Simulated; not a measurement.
# Collinear magnetic orders of KFeS2

Wanted: the moments of KFeS2 and the energy of each order that was tried.

Calculated with an electronic-structure code; r²SCAN with U = 2.25 eV on Fe d; plane-wave spin-polarised DFT, collinear, default PAW files, self-consistent single point.

Most raw output is cut from this account.

### 1. The structure

The structure is monoclinic, space group C2/c (No. 15). The conventional cell has a = 7.084 Å, b = 11.303 Å, c = 5.394 Å, α = 90.00°, β = 113.20°, γ = 90.00°. Nearest to K lie 8 S at 3.31 to 3.47 Å. Fe has 4 S at 2.23 to 2.24 Å nearest. S has 2 Fe at 2.23 to 2.24 Å and 4 K at 3.31 to 3.47 Å nearest. Farther neighbours and most contacts between anions are not listed.

### 2. Run 1 (ferro ++)

All moments start parallel, the simplest order.

File input.yaml:

```yaml
crystal:
  lattice:
    - [3.542, -5.6515, 0.0]
    - [3.542, 5.6515, 0.0]
    - [-2.1249226603, 0.0, 4.9578160199]
  atoms:
    - { symbol: K, position: [0.6428, 0.3572, 0.25] }
    - { symbol: K, position: [0.3572, 0.6428, 0.75] }
    - { symbol: Fe, position: [0.00332, 0.99668, 0.25], spin: 4.0 }
    - { symbol: Fe, position: [0.99668, 0.00332, 0.75], spin: 4.0 }
    - { symbol: S, position: [0.0862, 0.3058, 0.1068] }
    - { symbol: S, position: [0.6942, 0.9138, 0.3932] }
    - { symbol: S, position: [0.9138, 0.6942, 0.8932] }
    - { symbol: S, position: [0.3058, 0.0862, 0.6068] }
magnetization:
  spin_polarized: true
kpoints:
  mp_grid: { grid: [6, 6, 6] }
hamiltonian:
  xc: r2scan
  hubbard:
    sites: [{ species: Fe, l: d, u_eff: 2.25 }]
    projectors: ortho-atomic
scf:
  occupations: { method: fermi_dirac, width: 0.1 }
checkpoint:
  write: ground.run
  compress: false
  write_wavefunctions: false
  write_every: 100000
output:
  write_density: true
  write_potential: true
  elf: true
  volumetric_format: npy
```

Command:

```console
$ dft run input.yaml --threads 4 --pin off --max-ram 8192MiB --backend cpu --events-out ev --progress --plain --runs-dir out
```

Wall time 8.3 min (4 threads of Arm Neoverse V2, shared host); peak memory 6 GiB.

The run was cut off at the time limit after its SCF loop had closed; no result of it is taken.

### 3. Run 2 (antiferro +−)

Now an order with opposed moments, at the same cutoff and smearing.

Changes to input.yaml since step 2:

```diff
@@ -9,3 +9,3 @@
     - { symbol: Fe, position: [0.00332, 0.99668, 0.25], spin: 4.0 }
-    - { symbol: Fe, position: [0.99668, 0.00332, 0.75], spin: 4.0 }
+    - { symbol: Fe, position: [0.99668, 0.00332, 0.75], spin: -4.0 }
     - { symbol: S, position: [0.0862, 0.3058, 0.1068] }
@@ -30,6 +30 @@
   write_every: 100000
-output:
-  write_density: true
-  write_potential: true
-  elf: true
-  volumetric_format: npy
```

Elapsed: 1.7 min, on 4 threads; peak memory 2 GiB; 6.9 min of CPU time.

Site moment by atom:

```csv
atom,site moment (μB)
K1,0.00
K2,0.00
Fe3,3.45
Fe4,-3.45
S5,0.00
S6,0.00
S7,0.00
S8,0.00
```

The run ends antiferromagnetic, with moments up to 3.45 μB.

### 4. Order 3, typed as antiferro q=(0,0,1/2) +−+−

Wavevectors q are in fractions of the reciprocal vectors of the first cell as typed.

The shells start from the occupation matrices of the lowest run so far, in the hope that the orders share one orbital state.

The cell is doubled to 16 atoms to hold this order.

File input.yaml:

```yaml
crystal:
  lattice:
    - [3.542, -5.6515, 0.0]
    - [3.542, 5.6515, 0.0]
    - [-4.2498453206, 0.0, 9.9156320398]
  atoms:
    - { symbol: K, position: [0.6428, 0.3572, 0.125] }
    - { symbol: K, position: [0.6428, 0.3572, 0.625] }
    - { symbol: K, position: [0.3572, 0.6428, 0.375] }
    - { symbol: K, position: [0.3572, 0.6428, 0.875] }
    - { symbol: Fe, position: [0.00332, 0.99668, 0.125], spin: 4.0 }
    - { symbol: Fe, position: [0.00332, 0.99668, 0.625], spin: -4.0 }
    - { symbol: Fe, position: [0.99668, 0.00332, 0.375], spin: 4.0 }
    - { symbol: Fe, position: [0.99668, 0.00332, 0.875], spin: -4.0 }
    - { symbol: S, position: [0.0862, 0.3058, 0.0534] }
    - { symbol: S, position: [0.0862, 0.3058, 0.5534] }
    - { symbol: S, position: [0.6942, 0.9138, 0.1966] }
    - { symbol: S, position: [0.6942, 0.9138, 0.6966] }
    - { symbol: S, position: [0.9138, 0.6942, 0.4466] }
    - { symbol: S, position: [0.9138, 0.6942, 0.9466] }
    - { symbol: S, position: [0.3058, 0.0862, 0.3034] }
    - { symbol: S, position: [0.3058, 0.0862, 0.8034] }
magnetization:
  spin_polarized: true
kpoints:
  mp_grid: { grid: [6, 6, 3] }
hamiltonian:
  xc: r2scan
  hubbard:
    occupation_matrices:
      a2_more:
        matrix:
          - [0.984, -0.0024, 0.0, 0.001, 0.0]
          - [-0.0024, 0.9876, 0.0, -0.0027, 0.0]
          - [0.0, 0.0, 0.9871, 0.0, 0.0039]
          - [0.001, -0.0027, 0.0, 0.9953, 0.0]
          - [0.0, 0.0, 0.0039, 0.0, 0.9793]
      a2_less:
        matrix:
          - [0.2789, -0.0865, 0.0, -0.0537, 0.0]
          - [-0.0865, 0.2566, 0.0, 0.0531, 0.0]
          - [0.0, 0.0, 0.3502, 0.0, 0.0023]
          - [-0.0537, 0.0531, 0.0, 0.1799, 0.0]
          - [0.0, 0.0, 0.0023, 0.0, 0.3815]
      a3_more:
        matrix:
          - [0.984, -0.0024, 0.0, 0.001, 0.0]
          - [-0.0024, 0.9876, 0.0, -0.0027, 0.0]
          - [0.0, 0.0, 0.9871, 0.0, 0.0039]
          - [0.001, -0.0027, 0.0, 0.9953, 0.0]
          - [0.0, 0.0, 0.0039, 0.0, 0.9793]
      a3_less:
        matrix:
          - [0.2789, -0.0865, 0.0, -0.0537, 0.0]
          - [-0.0865, 0.2566, 0.0, 0.0531, 0.0]
          - [0.0, 0.0, 0.3502, 0.0, 0.0023]
          - [-0.0537, 0.0531, 0.0, 0.1799, 0.0]
          - [0.0, 0.0, 0.0023, 0.0, 0.3815]
    sites:
      - { site: 4, l: d, u_eff: 2.25, starting_ns: [{ spin: up, occupation_matrix: a2_more }, { spin: down, occupation_matrix: a2_less }] }
      - { site: 5, l: d, u_eff: 2.25, starting_ns: [{ spin: up, occupation_matrix: a2_less }, { spin: down, occupation_matrix: a2_more }] }
      - { site: 6, l: d, u_eff: 2.25, starting_ns: [{ spin: up, occupation_matrix: a3_more }, { spin: down, occupation_matrix: a3_less }] }
      - { site: 7, l: d, u_eff: 2.25, starting_ns: [{ spin: up, occupation_matrix: a3_less }, { spin: down, occupation_matrix: a3_more }] }
    projectors: ortho-atomic
scf:
  occupations: { method: fermi_dirac, width: 0.1 }
  lower_state_search: "off"
checkpoint:
  write: ground.run
  compress: false
  write_wavefunctions: false
  write_every: 100000
```

The job ended after 2.1 min (4 threads; peak memory 5 GiB; 8.3 min of CPU time).

Site moment by atom:

```csv
atom,site moment (μB)
K1,0.00
K2,0.00
K3,0.00
K4,0.00
Fe5,3.56
Fe6,-3.56
Fe7,3.56
Fe8,-3.56
S9,0.00
S10,0.00
S11,0.25
S12,-0.25
S13,0.00
S14,0.00
S15,0.25
S16,-0.25
```

The run ends antiferromagnetic, with moments up to 3.56 μB.

### 5. Ranking

Lowest of the starts tried; no proof of the ground state. Ranking, by row:

```csv
typed order,final state,order kept,energy over the lowest (meV an atom),energy (meV a magnetic atom),largest moment (μB),net moment (μB a cell),atoms
antiferro +-,antiferromagnetic,yes,0,0,3.454,0,8
"antiferro q=(0,0,1/2) +-+-",antiferromagnetic,yes,73.83,295.3,3.561,0,16
```

### 6. Outcome

| Quantity | Value |
| --- | --- |
| lowest state found | antiferromagnetic (typed antiferro +−) |
| largest site moment in that state | 3.45 μB |
| net moment a cell in that state | 0 μB |
| next state | antiferromagnetic, 295 meV a magnetic atom higher |

In words: Of the runs that finished, the antiferromagnetic state from the start «antiferro +−» lies lowest, with moments up to 3.45 μB, 295 meV a magnetic atom below the next, another antiferromagnetic state. The moments on Fe change by no more than 4 % between the orders, so they keep their size. Not in the ranking, since the run did not finish: «ferro ++».

What this leaves open: Only 2 distinct end states were reached, which is no proof of the ground state: further patterns and wavevectors are not in the ranking. The cell is a database entry; whether it is the phase that this substance takes at low temperature was not checked, so the results belong to this structure alone.

[Logs and program files are shortened in this print: banners, set-up blocks, solver, clock and traceback lines can be left out without a mark of their own.]

[Logs are printed without paths, hosts, clocks, repeated set-up lines and the standing remarks that a program may print on its own settings, such as how far it seeks lower states.]

[Hosts, paths, dates, database ids (printed as entryN), source tags and the programs' standing remarks are cut or masked in the printed files.]

[Where a cell is said to come from a database of computed structures, the database is the Materials Project.]
